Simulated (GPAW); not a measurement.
## BaF2 (Fm-3m): how ε∞ follows the gap

The empty bands of BaF2 (Fm-3m) are shifted up rigidly by Δ, and ε∞ is computed for each shift.

Symmetry: Fm-3m, No. 225, cubic system. The conventional cell has a = 6.200 Å, b = 6.200 Å, c = 6.200 Å, α = 90.00°, β = 90.00°, γ = 90.00°. Ba on site a is surrounded by 8 F at 2.68 Å. F on site c has 4 Ba at 2.68 Å as nearest neighbours.

Method: GPAW 26.7.0, PBE, RPA, k-mesh 8×8×8, local fields up to 50 eV, Lorentzian half width 0.15 eV.

Launch of the response step: `OMP_NUM_THREADS=1 python df.py`. The series took 89 s in all, its band step included, on 1 thread of Arm Neoverse V2 (shared host).

| Δ (eV) | ε∞ |
| --- | --- |
| 0.00 | 2.242 |
| 0.40 | 2.207 |
| 0.80 | 2.173 |
| 1.20 | 2.142 |
| 1.60 | 2.113 |
| 2.00 | ? |

With one effective transition at E₀ and fixed dipole strength, ε∞ − 1 = A/(E₀ + Δ), so 1/(ε∞ − 1) is linear in Δ.

Working, on the rows shown:

| x = Δ (eV) | y = 1/(ε∞ − 1) |
| --- | --- |
| 0 | 0.805153 |
| 0.4 | 0.8285 |
| 0.8 | 0.852515 |
| 1.2 | 0.875657 |
| 1.6 | 0.898473 |

Means: x̄ = 0.8, ȳ = 0.85206. Σ(x − x̄)(y − ȳ) = 0.09352, Σ(x − x̄)² = 1.6. Slope = 0.09352 / 1.6 = 0.05845; intercept = ȳ − slope · x̄ = 0.8053. Turned back into ε∞, the line misses the rows shown by at most 0.00063.

Q: Predict the last column of the withheld row from the fit.

A: At x = 2 the line gives y = 0.9222, that is 2.084. The run gave 2.085, so the extrapolation is off by 0.00063, 0.4 % of the range in the table.

Refitted with all rows, the slope is 0.05826 and the intercept 0.8054. These give E₀ = intercept/slope = 13.8 eV, far above the least direct gap of 6.86 eV: most of the screening comes from transitions well over the edge. Over the first step ε∞ falls by 4 % per eV. Excitons are left out; PBE gaps are as a rule too small. The values come from a sum over the points of one k-mesh and carry its error, which grows as the direct gap shrinks. This version of GPAW has incomplete matrix elements in the optical limit, which can lower ε − 1 by up to a tenth where first-row anions or d states rule. Spin-orbit coupling is left out.
